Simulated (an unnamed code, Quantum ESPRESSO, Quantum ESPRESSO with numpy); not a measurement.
# MgO: band edges in two programs, part 3 of 4

Aim: do two plane-wave programs agree on the gap, masses and deformation potentials of MgO?

Quantum ESPRESSO 7.5 and the unnamed code; DFT PBEsol, scalar-relativistic, plane waves, PseudoDojo stringent norm-conserving pseudopotentials (the session's first sound run).

So far, gap on the ground-state mesh (eV): step 2 (ground state, Quantum ESPRESSO) 3.15. Also hole density-of-states mass at 300 K (m_e): step 5 (transport from the interpolated bands, Quantum ESPRESSO) 7.33.

## (6) Deformation potentials, Quantum ESPRESSO

Levels of different cells share no zero. Differences between bands need none; single edges are taken against the potential at the nuclei and a deep semicore band.

This step gave:

| Property | Result |
| --- | --- |
| modulus for uniform scaling (Voigt) | 146.2 GPa |
| conduction volume potential | -4.871 eV, from the deepest semicore band |
| valence volume potential | 2.77 eV, from the deepest semicore band |
| longitudinal constants | 336.1, 336.1, 559.1 GPa, along x, y and z of the run's Cartesian frame, ions relaxed |
| effective acoustic potentials | 5.26, 5.12 eV, electrons and holes, as the scattering model takes them: the volume part, with a shear part where a uniaxial potential or b and d were obtained; below cubic symmetry the r.m.s. over the strain directions that were run, each counted once |
| bulk modulus | 144.6 GPa |
| volume deformation potential of the gap | -7.642 eV, dE_gap/dlnV |
| pressure coefficient of the gap | 55.3 meV/GPa |

Central differences at +-0.01; hydro per unit volume strain; mean over a degenerate set; potential at the nuclei: smooth potential under a Gaussian of 0.2 Å, mean over atoms; neither reference gives absolute potentials. Deformation, by row:

| strain | band | point | kx (Å⁻¹) | ky (Å⁻¹) | kz (Å⁻¹) | dE/d(strain), from the electrostatic potential at the nuclei (eV) | the same from the deepest semicore band (eV) | lowest branch less the mean (eV) | highest branch less the mean (eV) |
| --- | --- | --- | --- | --- | --- | --- | --- | --- | --- |
| hydro | conduction | Γ | 0 | 0 | 0 | -5.944 | -4.871 | - | - |
| hydro | valence | K | 0.72 | -1.247 | 0 | 1.698 | 2.77 | - | - |
| xx | conduction | Γ | 0 | 0 | 0 | -5.213 | -4.248 | - | - |
| xx | valence | K | 0.72 | -1.247 | 0 | 5.135 | 6.1 | - | - |
| zz | conduction | Γ | 0 | 0 | 0 | -7.393 | -6.104 | - | - |
| zz | valence | K | 0.72 | -1.247 | 0 | -5.181 | -3.892 | - | - |

One per cent more volume, by uniform scaling, moves the gap of 3.15 eV by -76 meV.

## (7) Zone-centre phonons and dielectric response, Quantum ESPRESSO

Polar scattering is set by the two dielectric constants and the longitudinal optical modes, which linear response at the zone centre gives.

This step: DFT PBEsol, scalar-relativistic, plane waves, PseudoDojo stringent norm-conserving pseudopotentials (Quantum ESPRESSO 7.5).

Input file ph.in:

```
phonons
&inputph
   prefix = 'x'
   outdir = './tmp'
   fildyn = 'g.dyn'
   tr2_ph = 1.0d-16
   epsil = .true.
/
0.000000000 0.000000000 0.000000000
```

Input file scf.in:

```
&control
   calculation = 'scf'
   prefix = 'x'
   outdir = './tmp'
   pseudo_dir = './pseudo'
   tprnfor = .true.
   tstress = .true.
/
&system
   ibrav = 0
   nat = 2
   ntyp = 2
   ecutwfc = 92.0
   occupations = 'fixed'
   nbnd = 10
/
&electrons
   conv_thr = 1.0d-12
   mixing_beta = 0.7
   electron_maxstep = 100
/
ATOMIC_SPECIES
 Mg     24.3050  Mg.upf
 O      15.9990  O.upf
CELL_PARAMETERS angstrom
     2.909391912    0.000000000    0.000000000
    -1.454695956    2.519607305    0.000000000
     0.000000000    0.000000000    2.657496193
ATOMIC_POSITIONS crystal
 Mg     0.000000000   0.000000000   0.000000000
 O      0.333333333   0.666666667   0.500000000
K_POINTS automatic
 9 9 8 0 0 0
```

Started as:

```console
$ OMP_NUM_THREADS=1 mpirun -n 4 ph.x -nk 4 -in ph.in > ph.out
```

What it wrote:

```text
[banner, memory and clock lines left out]
Program PHONON v.7.5

     ./tmp/x.save/

     IMPORTANT: XC functional enforced from input :
     Exchange-correlation= PBESOL
                           (   1   4  10   8   0   0   0)
     Any further DFT definition will be discarded
     Please, verify this is what you really want

     G-vector sticks info

     Reading collected, re-writing distributed wavefunctions in ./tmp/

     Number and degeneracy of irreps per q-point
       N         xq(1)         xq(2)         xq(3)   N irreps
       1   0.000000000   0.000000000   0.000000000       4
        2   2   1   1

     Calculation of q =    0.0000000   0.0000000   0.0000000

     phonons

     bravais-lattice index     =            0
     lattice parameter (alat)  =       5.4980  a.u.
     unit-cell volume          =     131.4632 (a.u.)^3
     number of atoms/cell      =            2
     number of atomic types    =            2
     kinetic-energy cut-off    =      92.0000  Ry
     charge density cut-off    =     368.0000  Ry
     convergence threshold     =      1.0E-16
     beta                      =       0.7000
     number of iterations used =            4
     Exchange-correlation= PBESOL
                           (   1   4  10   8   0   0   0)

     celldm(1)=    5.49795  celldm(2)=    0.00000  celldm(3)=    0.00000
     celldm(4)=    0.00000  celldm(5)=    0.00000  celldm(6)=    0.00000

     crystal axes: (cart. coord. in units of alat)
               a(1) = (  1.0000  0.0000  0.0000 )
               a(2) = ( -0.5000  0.8660  0.0000 )
               a(3) = (  0.0000  0.0000  0.9134 )

     reciprocal axes: (cart. coord. in units 2 pi/alat)
               b(1) = (  1.0000  0.5774 -0.0000 )
               b(2) = (  0.0000  1.1547  0.0000 )
               b(3) = (  0.0000 -0.0000  1.0948 )

     Atoms inside the unit cell:

     Cartesian axes

     site n.  atom      mass           positions (alat units)
        1  Mg     24.3050   tau(    1) = (    0.00000    0.00000    0.00000  )
        2  O      15.9990   tau(    2) = (   -0.00000    0.57735    0.45671  )

     Computing dynamical matrix for
                    q = (   0.0000000   0.0000000   0.0000000 )

     13 Sym.Ops. (with q -> -q+G )

     G cutoff =  281.7671  (  15607 G-vectors)     FFT grid: ( 36, 36, 32)
     number of k points=    60
                       cart. coord. in units 2pi/alat
        k(    1) = (   0.0000000   0.0000000   0.0000000), wk =   0.0030864
        k(    2) = (   0.0000000   0.0000000   0.1368484), wk =   0.0061728
        k(    3) = (   0.0000000   0.0000000   0.2736967), wk =   0.0061728
        k(    4) = (   0.0000000   0.0000000   0.4105451), wk =   0.0061728
        k(    5) = (   0.0000000   0.0000000  -0.5473934), wk =   0.0030864
        k(    6) = (   0.0000000   0.1283001   0.0000000), wk =   0.0185185
        k(    7) = (   0.0000000   0.1283001   0.1368484), wk =   0.0370370
        k(    8) = (   0.0000000   0.1283001   0.2736967), wk =   0.0370370
        k(    9) = (   0.0000000   0.1283001   0.4105451), wk =   0.0370370
        k(   10) = (   0.0000000   0.1283001  -0.5473934), wk =   0.0185185
        k(   11) = (   0.0000000   0.2566001   0.0000000), wk =   0.0185185
        k(   12) = (   0.0000000   0.2566001   0.1368484), wk =   0.0370370
        k(   13) = (   0.0000000   0.2566001   0.2736967), wk =   0.0370370
        k(   14) = (   0.0000000   0.2566001   0.4105451), wk =   0.0370370
        k(   15) = (   0.0000000   0.2566001  -0.5473934), wk =   0.0185185
        k(   16) = (   0.0000000   0.3849002   0.0000000), wk =   0.0185185
[...]
k(   53) = (   0.2222222   0.5132002   0.2736967), wk =   0.0740741
        k(   54) = (   0.2222222   0.5132002   0.4105451), wk =   0.0740741
        k(   55) = (   0.2222222   0.5132002  -0.5473934), wk =   0.0370370
        k(   56) = (   0.3333333   0.5773503   0.0000000), wk =   0.0061728
        k(   57) = (   0.3333333   0.5773503   0.1368484), wk =   0.0123457
        k(   58) = (   0.3333333   0.5773503   0.2736967), wk =   0.0123457
        k(   59) = (   0.3333333   0.5773503   0.4105451), wk =   0.0123457
        k(   60) = (   0.3333333   0.5773503  -0.5473934), wk =   0.0061728

     PseudoPot. # 1 for Mg read from file:
     ./pseudo/Mg.upf
     Pseudo is Norm-conserving, Zval = 10.0
     Using radial grid of 1510 points,  4 beta functions with:
                l(1) =   0
                l(2) =   0
                l(3) =   1
                l(4) =   1

     PseudoPot. # 2 for O  read from file:
     ./pseudo/O.upf
     Pseudo is Norm-conserving + core correction, Zval =  6.0
     Using radial grid of  936 points,  5 beta functions with:
                l(1) =   0
                l(2) =   0
                l(3) =   1
                l(4) =   1
                l(5) =   2

     Mode symmetry, D_3h (-62m) point group:

     Electric field:
     Dielectric constant
     Born effective charges as d Force / d E

     Atomic displacements:
     There are    4 irreducible representations

     Representation     1      2 modes -  To be done

     Representation     2      2 modes -  To be done

     Representation     3      1 modes -  To be done

     Representation     4      1 modes -  To be done

     Alpha used in Ewald sum =   2.8000

     Electric Fields Calculation

      thresh= 1.000E-02 alpha_mix =  0.700 |ddv_scf|^2 =  3.281E-08

      thresh= 1.811E-05 alpha_mix =  0.700 |ddv_scf|^2 =  9.699E-10

      thresh= 3.114E-06 alpha_mix =  0.700 |ddv_scf|^2 =  6.366E-11

      thresh= 7.979E-07 alpha_mix =  0.700 |ddv_scf|^2 =  9.119E-13

      thresh= 9.549E-08 alpha_mix =  0.700 |ddv_scf|^2 =  1.710E-15

      thresh= 4.135E-09 alpha_mix =  0.700 |ddv_scf|^2 =  3.200E-17

     End of electric fields calculation

          Dielectric constant in cartesian axis

          (       3.438093390       0.000000000       0.000000000 )
          (       0.000000000       3.438093391      -0.000000000 )
          (       0.000000000       0.000000000       3.539052587 )

          Effective charges (d Force / dE) in cartesian axis without acoustic sum rule applied (asr)

           atom    1  Mg    Mean Z*:        2.02690
      Ex  (        1.98697        0.00000       -0.00000 )
      Ey  (        0.00000        1.98697        0.00000 )
      Ez  (       -0.00000        0.00000        2.10676 )
           atom    2  O     Mean Z*:       -2.02836
      Ex  (       -1.98673       -0.00000        0.00000 )
      Ey  (       -0.00000       -1.98673        0.00000 )
      Ez  (        0.00000       -0.00000       -2.11161 )

          Effective charges Sum: Mean:       -0.00146
              0.00024       -0.00000       -0.00000
             -0.00000        0.00024       -0.00000
             -0.00000        0.00000       -0.00485

          Effective charges (d Force / dE) in cartesian axis with asr applied:
           atom    1  Mg    Mean Z*:        2.02763
      E*x (        1.98685        0.00000       -0.00000 )
      E*y (        0.00000        1.98685        0.00000 )
      E*z (       -0.00000        0.00000        2.10919 )
           atom    2  O     Mean Z*:       -2.02763
      E*x (       -1.98685       -0.00000        0.00000 )
      E*y (       -0.00000       -1.98685       -0.00000 )
      E*z (        0.00000       -0.00000       -2.10919 )

     Representation #   1 modes #   1   2

     Self-consistent Calculation

      thresh= 1.000E-02 alpha_mix =  0.700 |ddv_scf|^2 =  2.884E-06

      thresh= 1.698E-04 alpha_mix =  0.700 |ddv_scf|^2 =  1.776E-08

      thresh= 1.333E-05 alpha_mix =  0.700 |ddv_scf|^2 =  3.413E-10

      thresh= 1.848E-06 alpha_mix =  0.700 |ddv_scf|^2 =  3.800E-12

      thresh= 1.949E-07 alpha_mix =  0.700 |ddv_scf|^2 =  8.407E-15

      thresh= 9.169E-09 alpha_mix =  0.700 |ddv_scf|^2 =  2.619E-16

      thresh= 1.618E-09 alpha_mix =  0.700 |ddv_scf|^2 =  2.051E-18

     End of self-consistent calculation

     Convergence has been achieved

     Representation #   2 modes #   3   4

     Self-consistent Calculation

      thresh= 1.000E-02 alpha_mix =  0.700 |ddv_scf|^2 =  1.040E-05

      thresh= 3.225E-04 alpha_mix =  0.700 |ddv_scf|^2 =  5.900E-08

      thresh= 2.429E-05 alpha_mix =  0.700 |ddv_scf|^2 =  1.110E-09

[...]
End of self-consistent calculation

     Convergence has been achieved

     Representation #   3 mode #   5

     Self-consistent Calculation

[...]
thresh= 1.606E-09 alpha_mix =  0.700 |ddv_scf|^2 =  1.001E-18

     End of self-consistent calculation

     Convergence has been achieved

     Representation #   4 mode #   6

     Self-consistent Calculation

      thresh= 1.000E-02 alpha_mix =  0.700 |ddv_scf|^2 =  1.153E-05

      thresh= 3.396E-04 alpha_mix =  0.700 |ddv_scf|^2 =  8.486E-08

      thresh= 2.913E-05 alpha_mix =  0.700 |ddv_scf|^2 =  1.435E-09

      thresh= 3.788E-06 alpha_mix =  0.700 |ddv_scf|^2 =  1.314E-11

      thresh= 3.625E-07 alpha_mix =  0.700 |ddv_scf|^2 =  2.616E-14

      thresh= 1.617E-08 alpha_mix =  0.700 |ddv_scf|^2 =  9.858E-16

      thresh= 3.140E-09 alpha_mix =  0.700 |ddv_scf|^2 =  7.382E-18

     End of self-consistent calculation

     Convergence has been achieved

     Number of q in the star =    1
     List of q in the star:
          1   0.000000000   0.000000000   0.000000000

          Dielectric constant in cartesian axis

          (       3.438093390       0.000000000       0.000000000 )
          (       0.000000000       3.438093391      -0.000000000 )
          (       0.000000000       0.000000000       3.539052587 )

          Effective charges (d Force / dE) in cartesian axis without acoustic sum rule applied (asr)

           atom    1  Mg    Mean Z*:        2.02690
      Ex  (        1.98697        0.00000       -0.00000 )
      Ey  (        0.00000        1.98697        0.00000 )
      Ez  (       -0.00000        0.00000        2.10676 )
           atom    2  O     Mean Z*:       -2.02836
      Ex  (       -1.98673       -0.00000        0.00000 )
      Ey  (       -0.00000       -1.98673        0.00000 )
      Ez  (        0.00000       -0.00000       -2.11161 )

          Effective charges Sum: Mean:       -0.00146
              0.00024       -0.00000       -0.00000
             -0.00000        0.00024       -0.00000
             -0.00000        0.00000       -0.00485

          Effective charges (d Force / dE) in cartesian axis with asr applied:
           atom    1  Mg    Mean Z*:        2.02763
      E*x (        1.98685        0.00000       -0.00000 )
      E*y (        0.00000        1.98685        0.00000 )
      E*z (       -0.00000        0.00000        2.10919 )
           atom    2  O     Mean Z*:       -2.02763
      E*x (       -1.98685       -0.00000        0.00000 )
      E*y (       -0.00000       -1.98685       -0.00000 )
      E*z (        0.00000       -0.00000       -2.10919 )

     Diagonalizing the dynamical matrix

     q = (    0.000000000   0.000000000   0.000000000 )

 **************************************************************************
     freq (    1) =      -0.748685 [THz] =     -24.973454 [cm-1]
     freq (    2) =      -0.748685 [THz] =     -24.973454 [cm-1]
     freq (    3) =       0.226726 [THz] =       7.562766 [cm-1]
     freq (    4) =       9.755697 [THz] =     325.415032 [cm-1]
     freq (    5) =       9.755697 [THz] =     325.415032 [cm-1]
     freq (    6) =      10.054896 [THz] =     335.395236 [cm-1]
 **************************************************************************

     Mode symmetry, D_3h (-62m) point group:

     freq (   1-   2) =        -25.0  [cm-1]   --> E'              I+R
     freq (   3-   3) =          7.6  [cm-1]   --> A''2            I
     freq (   4-   5) =        325.4  [cm-1]   --> E'              I+R
     freq (   6-   6) =        335.4  [cm-1]   --> A''2            I
```

Hardware: 4 MPI ranks of Arm Neoverse V1, shared host.

This step gave:

- Γ frequencies: -24.97, -24.97, 7.56, 325.4, 325.4, 335.4 cm⁻¹ (negative: imaginary), no sum rule, no LO-TO term
- Γ symmetry: E' I+R, E' I+R, A''2 I, E' I+R, E' I+R, A''2 I

ε∞:

```
3.44 0.00 0.00
0.00 3.44 0.00
0.00 0.00 3.54
```

Born charge (rows field, columns displacement), before the sum rule (e), principal values of the symmetric part by kind of site:

```
atom  atoms with these values    low  middle   high   mean
 Mg1                        1   1.99    1.99   2.11   2.03
  O2                        1  -2.11   -1.99  -1.99  -2.03
```

In full for O2:

```
-1.99  0.00  0.00
 0.00 -1.99  0.00
 0.00  0.00 -2.11
```

Normalised displacements of the dynamical-matrix file; no sum rule. Modes at Γ, with each element's share of the kinetic energy (negative means imaginary):

```
mode  frequency (cm⁻¹)  symmetry  Mg %  O %
   1             -25.0    E' I+R    59   41
   2             -25.0    E' I+R    59   41
   3               7.6    A''2 I    59   41
   4             325.4    E' I+R    41   59
   5             325.4    E' I+R    41   59
   6             335.4    A''2 I    41   59
```

Displacements in mode 2 (-25.0 cm⁻¹), the largest set to 1:
```
Mg1 0.97 0.00 0.00
O2  1.00 0.00 0.00
```

Displacements in mode 4 (325.4 cm⁻¹), the largest set to 1:
```
Mg1 -0.68  0.00  0.00
O2   1.00  0.00  0.00
```

The three lowest modes stand at up to 25 cm⁻¹ in size, where pure translations would give zero.

## (8) Modes, infrared intensities and the static constant, Quantum ESPRESSO

The dynamical matrix is diagonalised with the sum rule, and the modes' dipoles give the ionic part of the static constant.

Input file dynmat.in:

```
&input
   fildyn = 'g.dyn'
   asr = 'simple'
   fileig = 'dynmat.eig'
   lperm = .true.
/
```

Started as:

```console
$ dynmat.x -in dynmat.in > dynmat.out
```

What it wrote:

```text
[banner, memory and clock lines left out]
Program DYNMAT v.7.5

     Reading Dynamical Matrix from file g.dyn
     ...Force constants read
     ...epsilon and Z* read
     A direction for q was not specified:TO-LO splitting will be absent

     Polarizability (A^3 units)
     multiply by 0.548271 for Clausius-Mossotti correction
         3.779621    0.000000    0.000000
         0.000000    3.779621    0.000000
         0.000000   -0.000000    3.936131

     IR activities are in (D/A)^2/amu units

# mode   [cm-1]    [THz]      IR
    1     -0.00   -0.0000    0.0000
    2     -0.00   -0.0000    0.0000
    3      0.00    0.0000    0.0000
    4    327.28    9.8115    9.4397
    5    327.28    9.8115    9.4397
    6    336.35   10.0836   10.6379

Electronic dielectric permittivity tensor (relative, adimensional)
         3.438093    0.000000    0.000000
         0.000000    3.438093    0.000000
         0.000000   -0.000000    3.539053

 ... with zone-center polar mode contributions
        13.086911    0.000000    0.000000
         0.000000   13.086911    0.000000
         0.000000    0.000000   13.833765
```

Hardware: 1 thread.

Numbers from this step:

| Item | Value |
| --- | --- |
| frequencies | 0, 0, 0, 327.3, 327.3, 336.4 cm⁻¹ |

Unit eigenvectors of the mass-weighted matrix after the sum rule; no LO-TO term. Modes at Γ, with each element's share of the kinetic energy:

```csv
mode,frequency (cm⁻¹),symmetry,Mg %,O %
1,0.0,E' I+R,60,40
2,0.0,E' I+R,60,40
3,0.0,A''2 I,60,40
4,327.3,E' I+R,40,60
5,327.3,E' I+R,40,60
6,336.4,A''2 I,40,60
```

Displacements in mode 5 (327.3 cm⁻¹), the largest set to 1:
```
Mg1 -0.66  0.00  0.00
O2   1.00  0.00  0.00
```

Displacements in mode 6 (336.4 cm⁻¹), the largest set to 1:
```
Mg1  0.00  0.00 -0.66
O2   0.00  0.00  1.00
```

Each mode apart, no LO-TO term. Infrared lines, with heights relative to the strongest:

| position (cm⁻¹) | lines merged | label | IR intensity, relative |
| --- | --- | --- | --- |
| 327 | 2 | E' I+R | 100 |
| 336 | 1 | A''2 I | 56 |

ε₀ (ions relaxed, fixed cell):

```
13.09  0.00  0.00
 0.00 13.09  0.00
 0.00  0.00 13.83
```

The highest mode in this list at Γ, 336.4 cm⁻¹, has its largest share on O (60 % of the kinetic energy). The strongest infrared line lies at 327 cm⁻¹ (E' I+R), followed by 336 (A''2 I).

(Part 3 of 4 ends here.)

[Launcher and loader lines and one remark on files are left out of these logs.]

[Logs are printed without paths, hosts, clocks, repeated set-up lines and the standing remarks that a program may print on its own settings, such as how far it seeks lower states.]

[Hosts, paths, dates, database ids (printed as entryN), source tags and the programs' standing remarks are cut or masked in the printed files.]
